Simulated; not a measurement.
## The hydrogen on a lattice site H_S in CdS (F-43m) at charge +2

Wanted: the geometry of H_S at charge +2 in CdS (F-43m), and the states that it brings. We take a cell of 54 host atoms with 1 S taken out and 1 H put in.

Calculated with an electronic-structure code; plane-wave PAW DFT, r2SCAN; relaxation and single points of a defect supercell at fixed charge in a uniform background.

### Step 1. The structure

The cell holds 54 atoms: 27 Cd, 26 S and 1 H. Its edges and angles: a = 12.471 Å, b = 12.471 Å, c = 12.471 Å, α = 60.0°, β = 60.0°, γ = 60.0°. It derives from CdS (space group F-43m). Nearest the centre at fractional (0.250, 0.583, 0.583): H10 at 0.00 Å, Cd35 at 2.55 Å, Cd29 at 2.55 Å, Cd17 at 2.55 Å, Cd33 at 2.55 Å, S12 at 4.16 Å, S16 at 4.16 Å, S26 at 4.16 Å. The cell carries charge +2.

Structure file:

```xyz
54
Lattice="0.0000 8.8180 8.8180 8.8180 0.0000 8.8180 8.8180 8.8180 0.0000" Properties=species:S:1:pos:R:3 pbc="T T T"
Cd    0.0000    0.0000    0.0000
S     4.4090    4.4090    4.4090
Cd    2.9393    2.9393    0.0000
S     7.3484    7.3484    4.4090
Cd    5.8787    5.8787    0.0000
S    10.2877   10.2877    4.4090
Cd    2.9393    0.0000    2.9393
S     7.3484    4.4090    7.3484
Cd    5.8787    2.9393    2.9393
H    10.2877    7.3484    7.3484
Cd    8.8180    5.8787    2.9393
S    13.2270   10.2877    7.3484
Cd    5.8787    0.0000    5.8787
S    10.2877    4.4090   10.2877
Cd    8.8180    2.9393    5.8787
S    13.2270    7.3484   10.2877
Cd   11.7574    5.8787    5.8787
S    16.1664   10.2877   10.2877
Cd    0.0000    2.9393    2.9393
S     4.4090    7.3484    7.3484
Cd    2.9393    5.8787    2.9393
S     7.3484   10.2877    7.3484
Cd    5.8787    8.8180    2.9393
S    10.2877   13.2270    7.3484
Cd    2.9393    2.9393    5.8787
S     7.3484    7.3484   10.2877
Cd    5.8787    5.8787    5.8787
S    10.2877   10.2877   10.2877
Cd    8.8180    8.8180    5.8787
S    13.2270   13.2270   10.2877
Cd    5.8787    2.9393    8.8180
S    10.2877    7.3484   13.2270
Cd    8.8180    5.8787    8.8180
S    13.2270   10.2877   13.2270
Cd   11.7574    8.8180    8.8180
S    16.1664   13.2270   13.2270
Cd    0.0000    5.8787    5.8787
S     4.4090   10.2877   10.2877
Cd    2.9393    8.8180    5.8787
S     7.3484   13.2270   10.2877
Cd    5.8787   11.7574    5.8787
S    10.2877   16.1664   10.2877
Cd    2.9393    5.8787    8.8180
S     7.3484   10.2877   13.2270
Cd    5.8787    8.8180    8.8180
S    10.2877   13.2270   13.2270
Cd    8.8180   11.7574    8.8180
S    13.2270   16.1664   13.2270
Cd    5.8787    5.8787   11.7574
S    10.2877   10.2877   16.1664
Cd    8.8180    8.8180   11.7574
S    13.2270   13.2270   16.1664
Cd   11.7574   11.7574   11.7574
S    16.1664   16.1664   16.1664
```

The host's dielectric constants go in as inputs: 6.49 for the electrons alone, 10.34 with the ions, computed on the host (DFPT, PBEsol, on the r2SCAN cell), and a cell off the functional's own equilibrium shifts the ionic part.

The cell's shortest repeat is 12.5 Å.

The total moment is held at 1 μB.

### Step 2. Geometry, r2SCAN

Random displacements of about 0.05 Å break the site symmetry at the start, so that the relaxation can reach a distorted minimum if there is one. Forces are taken at one point at (¼, ¼, ¼). The cell holds 2 electrons fewer than the neutral one, with a uniform background that keeps it neutral on the whole. The electron count is odd, so at least one spin is unpaired; this run locks the moment at 1 μB.

A first try with fixed occupations did not converge (196 cycles in all, 21 s). This run has a Fermi–Dirac width of 0.01 eV.

The input, qp2_M1.relax_smeared/input.yaml:

```yaml
crystal:
  lattice:
    - [0.0, 2.93934323, 2.93934323]
    - [2.93934323, 0.0, 2.93934323]
    - [2.93934323, 2.93934323, 0.0]
  atoms:
    - { symbol: Cd, position: [0.0, 0.0, 0.0] }
    - { symbol: S, position: [0.75, 0.75, 0.75] }
  supercell: [3, 3, 3]
  defects: [{ substitution: { at: 9, symbol: H } }]
total_charge: 2
basis:
  ecutwfc: 500
  xc_grid: 2
hamiltonian:
  xc: r2scan
  pseudopotentials: { kind: paw, paw: { folder: soft_1 } }
kpoints:
  mp_grid: { grid: [1, 1, 1], shift: [0.25, 0.25, 0.25] }
magnetization:
  spin_polarized: true
  initial_magnetization: 1
  spin_locking: { lock_magnetization: hard }
scf:
  occupations: { method: fermi_dirac, width: 0.01 }
  max_iter: 100
output:
  forces: true
  charged_corrections: { epsilon: 6.49, static_epsilon: 10.34 }
relax:
  f_tol: 0.02
  max_steps: 80
  random_displacement: { amplitude: 0.05, seed: 2815 }
checkpoint:
  write: "../qp2_M1.relax_smeared.run"
  compress: false
  write_wavefunctions: true
  write_every: 100000
```

Started as:

```sh
dft run input.yaml --threads 32 --pin off --max-ram 56524MiB --backend cuda --events-out ev --progress --plain --runs-dir out --max-vram 78GiB
```

The log of the run:

```text
Warning: This run holds its total moment fixed (magnetization.spin_locking.lock_magnetization: hard) and mixes its density by anderson or broyden (scf.mixing.algorithm, typed or taken by auto). Slabs  [...]
Engine: dft, aarch64-unknown-linux-gnu
[...]
Pseudopotential: Cd, paw, valence charge 20, recommended cutoff 500 eV (meta_gga), soft_1/Cd.paw
Pseudopotential: S, paw, valence charge 6, recommended cutoff 500 eV (meta_gga), soft_1/S.paw
Pseudopotential: H, paw, valence charge 1, recommended cutoff 500 eV (meta_gga), soft_1/H.paw
Functional definition: r2SCAN
[...]
Crystal: 54 atoms, lattice volume = 1371.338 Å³
Basis set: ecut = 500 eV, 34717 PW (Γ), exchange–correlation on 192×192×192 points (8 copies of the dense FFT grid, shifted against one another)
[...]
spin=Collinear: Kerker preconditioning applied to the charge; magnetization (m = ρ↑ − ρ↓) channel mixes plain (no charge-response kernel on spin).
SCF iter   2: F=—  HF=-246861.733962 eV  |F-HF|=—  |Δ(HF+E_count)|=    1.95e0  Δρ=1.31e-2 (↑1.31e-2 ↓1.29e-2)  dr2=8.07e0  dr2_τ=1.26e-1  dr2_m=7.07e-4  M=1.000 μB ∫|m|=1.150 μB  β_m=1.20  ethr=2.41e- [...]
preconditioner: auto → Resta (q_TF=auto, 2.436 Å⁻¹)  ε∞=4.3  [insulator: Δε(μ)=0.026 eV  Ē_g=12.133 eV  σ=0.010 eV  W_gap=0.57  n_scr=330 (ndim 8)  ℏωp=21.9 eV  f_vac=0.083  D(μ)=33.64/eV (n_scr^D=180 [...]
[...]
SCF 1 converged in 18 iterations: F = -246861.661401 eV  dr2 = 1.88e-7
[...]
SCF 8 converged in 9 iterations: F = -246862.520617 eV  dr2 = 3.82e-6
[...]
SCF 10 converged in 11 iterations: F = -246862.522656 eV  dr2 = 1.84e-9
[...]
SCF 11 converged in 2 iterations: F = -246862.522656 eV  dr2 = 1.70e-9
[...]
--- Relaxed structure (10 steps of the walk, 10 accepted, 0 SCFs on fresh bases) ---
[...]
```

Run time: 22 s. Hardware: 1 × NVIDIA GB200 with 32 threads of Arm Neoverse V2, shared host; peak memory 3.1 GiB; 65 s of CPU time.

Relaxation path:

| step | energy less that of the first step (eV) | largest force component (eV/Å) |
| --- | --- | --- |
| 1 | 0.0000 | 0.6307 |
| 2 | -0.5029 | 0.2074 |
| 3 | -0.5433 | 0.0742 |
| 4 | -0.5714 | 0.1138 |
| 5 | -0.6490 | 0.2137 |
| 6 | -0.7102 | 0.2374 |
| 7 | -0.8027 | 0.1678 |
| 8 | -0.8592 | 0.0370 |
| 9 | -0.8607 | 0.0262 |
| 10 | -0.8613 | 0.0114 |

The atoms that moved most (Å, from the sites as typed, ahead of the random displacement, the mean shift of all atoms taken out):

| atom | dx | dy | dz | length |
| --- | --- | --- | --- | --- |
| H10 | 0.658 | 0.001 | 0.000 | 0.658 |
| Cd33 | -0.341 | -0.303 | 0.295 | 0.543 |
| Cd29 | -0.336 | 0.296 | -0.301 | 0.540 |
| Cd17 | -0.031 | 0.210 | 0.209 | 0.298 |
| Cd35 | -0.045 | -0.198 | -0.198 | 0.284 |
| S46 | 0.098 | 0.110 | 0.110 | 0.184 |
| S28 | 0.085 | -0.090 | -0.089 | 0.153 |
| Cd31 | -0.074 | -0.066 | 0.001 | 0.100 |

The largest force component ends at 0.0114 eV/Å, within the tolerance of 0.02 eV/Å. The energy fell by 0.86 eV, counted from the randomly displaced start.

Neighbours of H10 at the end:

| atom | distance (Å) |
| --- | --- |
| Cd17 | 1.946 |
| Cd35 | 1.955 |
| Cd29 | 3.511 |
| Cd33 | 3.514 |
| S12 | 3.669 |
| S16 | 3.669 |
| S48 | 3.670 |
| S52 | 3.670 |

### Step 3. Levels and charges at this geometry

The relaxed structure is kept and the sampling changed to a 2×2×2 shifted mesh. This run also reports how far each state near the gap is spread, and the spin density at the nuclei.

The sampling is now a 2×2×2 shifted mesh.

The input, qp2_M1.point/input.yaml:

```yaml
crystal:
  checkpoint: "../qp2_M1.relax_smeared.run"
  host: checkpoint
total_charge: 2
basis:
  ecutwfc: 500
  xc_grid: 2
hamiltonian:
  xc: r2scan
  pseudopotentials: { kind: paw, paw: { folder: soft_1 } }
kpoints:
  mp_grid: { grid: [2, 2, 2], shift: [0.5, 0.5, 0.5] }
magnetization:
  spin_polarized: true
  initial_magnetization: 1
  spin_locking: { lock_magnetization: hard }
scf:
  occupations: { method: fermi_dirac, width: 0.01 }
  max_iter: 100
output:
  forces: true
  eigenvalues: true
  charged_corrections:
    epsilon: 6.49
    static_epsilon: 10.34
    defect_position: [0.25, 0.583333, 0.583333]
  eigenstates: { localisation: true }
  populations: true
  efg: {}
checkpoint:
  read: "../qp2_M1.relax_smeared.run"
  write: "../qp2_M1.point.run"
  compress: false
  write_wavefunctions: false
  write_every: 100000
```

The log of the run:

```text
[...]
crystal.checkpoint: the structure is that of <dir>, a `relax` run, at its step 10: its result, under r2scan at a charge of 2 e; 54 atoms read, 0 with a starting moment; crystal.structure_sha256 for th [...]
Cd: output.efg is read without spin–orbit coupling, which moves field gradients at and beside such atoms by some per cent and up to a factor of two; PAW files take it under magnetization.noncollinear  [...]
[...]
Crystal: 54 atoms, lattice volume = 1371.338 Å³
Basis set: ecut = 500 eV, 34717 PW (Γ), exchange–correlation on 192×192×192 points (8 copies of the dense FFT grid, shifted against one another)
Bands: 418, of which v1, the nominal top of the filled ones, is band 348 counted from 1 (347 counted from 0)
[...]
k-points: 4 of 8 (time reversal used)
[...]
SCF 1 converged in 12 iterations: F = -246863.936081 eV  dr2 = 1.57e-8
[...]
SCF converged after 12 iterations
[...]
--- Löwdin populations: 54 sites ---
[...]
spilling = 0.006842 (of n_electrons = 695.000000)
[...]
```

The job ended after 11 s (1 × NVIDIA GB200 with 32 threads; peak memory 3.8 GiB).

Under r2SCAN at a 2×2×2 shifted mesh the largest force component on this structure is 0.04 eV/Å.

States next to the filling edge at the first k-point, on the run's own zero (eigenstates.tsv). The participation number counts the atoms that a state is spread over, of 54; bands count from 0.

| spin | band | energy (eV) | occupation | participation | largest share on | share |
| --- | --- | --- | --- | --- | --- | --- |
| down | 340 | 5.608 | 1.00 | 25.6 | S34 | 0.08 |
| down | 341 | 5.614 | 1.00 | 28.7 | S2 | 0.09 |
| down | 342 | 5.638 | 1.00 | 32.9 | S20 | 0.05 |
| down | 343 | 5.699 | 1.00 | 37.9 | S54 | 0.05 |
| down | 344 | 5.779 | 1.00 | 34.5 | S52 | 0.05 |
| down | 345 | 5.781 | 1.00 | 35.7 | S28 | 0.05 |
| down | 346 | 6.100 | 0.00 | 32.1 | S54 | 0.05 |
| down | 347 | 6.112 | 0.00 | 33.2 | S54 | 0.05 |
| down | 348 | 8.190 | 0.00 | 52.3 | Cd53 | 0.03 |
| down | 349 | 9.106 | 0.00 | 23.2 | Cd35 | 0.12 |
| down | 350 | 9.425 | 0.00 | 24.2 | Cd29 | 0.10 |
| up | 342 | 5.588 | 1.00 | 33.3 | S52 | 0.05 |
| up | 343 | 5.681 | 1.00 | 38.0 | S54 | 0.05 |
| up | 344 | 5.726 | 1.00 | 34.3 | S38 | 0.05 |
| up | 345 | 5.729 | 1.00 | 35.6 | S28 | 0.05 |
| up | 346 | 6.039 | 1.00 | 32.8 | S54 | 0.05 |
| up | 347 | 6.053 | 1.00 | 33.9 | S54 | 0.05 |
| up | 348 | 8.181 | 0.00 | 52.3 | Cd53 | 0.03 |
| up | 349 | 9.099 | 0.00 | 22.9 | Cd35 | 0.13 |
| up | 350 | 9.416 | 0.00 | 24.3 | Cd29 | 0.10 |
| up | 351 | 9.559 | 0.00 | 22.2 | Cd33 | 0.12 |
| up | 352 | 9.631 | 0.00 | 43.5 | Cd27 | 0.04 |

The largest moments in the atoms' spheres: S54 0.05, S32 0.04, S24 0.04, S42 0.04, S50 0.04, S20 0.03 μB.

Contact couplings A = (2/3) μ0 ge μB gN μN ρs / (2S h), for each element's most abundant magnetic isotope:

| atom | isotope | distance from the centre (Å) | contact spin density (e/Å³) | A (MHz) |
| --- | --- | --- | --- | --- |
| Cd37 | 111Cd | 7.62 | -0.458 | 64.6 |
| Cd1 | 111Cd | 7.62 | -0.447 | 63.1 |
| Cd39 | 111Cd | 7.63 | -0.413 | 58.3 |
| Cd43 | 111Cd | 7.63 | -0.413 | 58.3 |
| Cd9 | 111Cd | 7.61 | -0.388 | 54.7 |
| Cd13 | 111Cd | 4.94 | -0.382 | 53.9 |
| Cd5 | 111Cd | 4.94 | -0.382 | 53.9 |
| Cd15 | 111Cd | 4.84 | -0.351 | 49.5 |
| Cd11 | 111Cd | 4.84 | -0.350 | 49.4 |
| Cd51 | 111Cd | 4.84 | -0.350 | 49.4 |

From the caveats of place-levels on the r2SCAN run of this state at a 2×2×2 shifted mesh, each cut to its opening words:

- charge +2 (1 μB): it parts from the run at its places by a charge that spreads by about 4.2 Å along one vector (1.8 Å or more is wide), by its potential at epsilon 6.49, taken [...]
- charge +2 (1 μB): a band-filling correction moves a carrier to the host's band edge, which changes its energy by -0.452 eV
- charge +2 (1 μB): its moments are held at its close (magnetization.spin_locking), by a field of 0.039 eV a Bohr magneton, and its energy and levels are of the state that this [...]
- charge +2 (1 μB): flagged: stability check not made

### Step 4. Results

```yaml
charge: +2
total_moment: 1.00 μB, locked in the input
energy_gained_in_the_first_finished_relaxation_of_this_state_as_set_up: 0.86 eV, from the randomly displaced start
largest_displacement_from_the_ideal_sites: 0.66 Å
neighbours_of_h10: Cd 1.95, Cd 1.95, Cd 3.51, Cd 3.51, S 3.67, S 3.67, S 3.67, S 3.67 Å
move_of_h10_off_its_site: 0.66 Å
states_at_the_filling_edge: filled in part
largest_moment_in_an_atom_s_sphere: 0.05 μB on S54
```

In words: At charge +2 the cell relaxes by 0.86 eV from its start (a figure that depends in part on that start) in its first finished relaxation; after the last one (r2SCAN) atoms stand up to 0.66 Å from the ideal sites. place-levels (r2SCAN) holds charge +2 at 1 μB, and puts (+2/+1) at 0.00 eV (with band filling) above the valence top, with a gap of 1.54 eV. The energy fell by 0.861 eV from the randomly displaced start; against the sites as typed, H10 ends farthest off, by 0.66 Å, once the mean shift is taken out. H10 ends 0.66 Å from where it was put, so the defect's name tells the start alone. Against a neutral run at the same places, place-levels reads the difference in charge as wide (4.22 Å where it is widest against the cell, wide from 1.76 Å); the carrier so read can be that of either run. Under r2SCAN at a 2×2×2 shifted mesh, some levels at the filling edge are filled in part, under a smearing of 0.01 eV. Under r2SCAN at a 2×2×2 shifted mesh, the place-levels run that reads this state adds a band-filling term of -0.45 eV, which it does where it finds carriers beyond a band edge of the host. Under r2SCAN the spin or a carrier reads as spread out; as far as it is, those hyperfine couplings shrink as the cell grows and aren't those of a centre alone. Fixed occupations did not converge here, and a width of 0.01 eV did. Limits: r2SCAN makes the gap too small and tends to spread out bound carriers; spin–orbit coupling, which can matter with heavy atoms, is left out.

[Logs are printed without paths, hosts, clocks, repeated set-up lines and the standing remarks that a program may print on its own settings, such as how far it seeks lower states.]

[Hosts, paths, dates, database ids (printed as entryN), source tags and the programs' standing remarks are cut or masked in the printed files.]

[A defect's name tells the site on which it was built; relaxed atoms can leave that site.]

[For some hosts the program warned that the k-mesh of the response run may be too coarse for force constants and the static dielectric constant; such warnings are not shown here.]
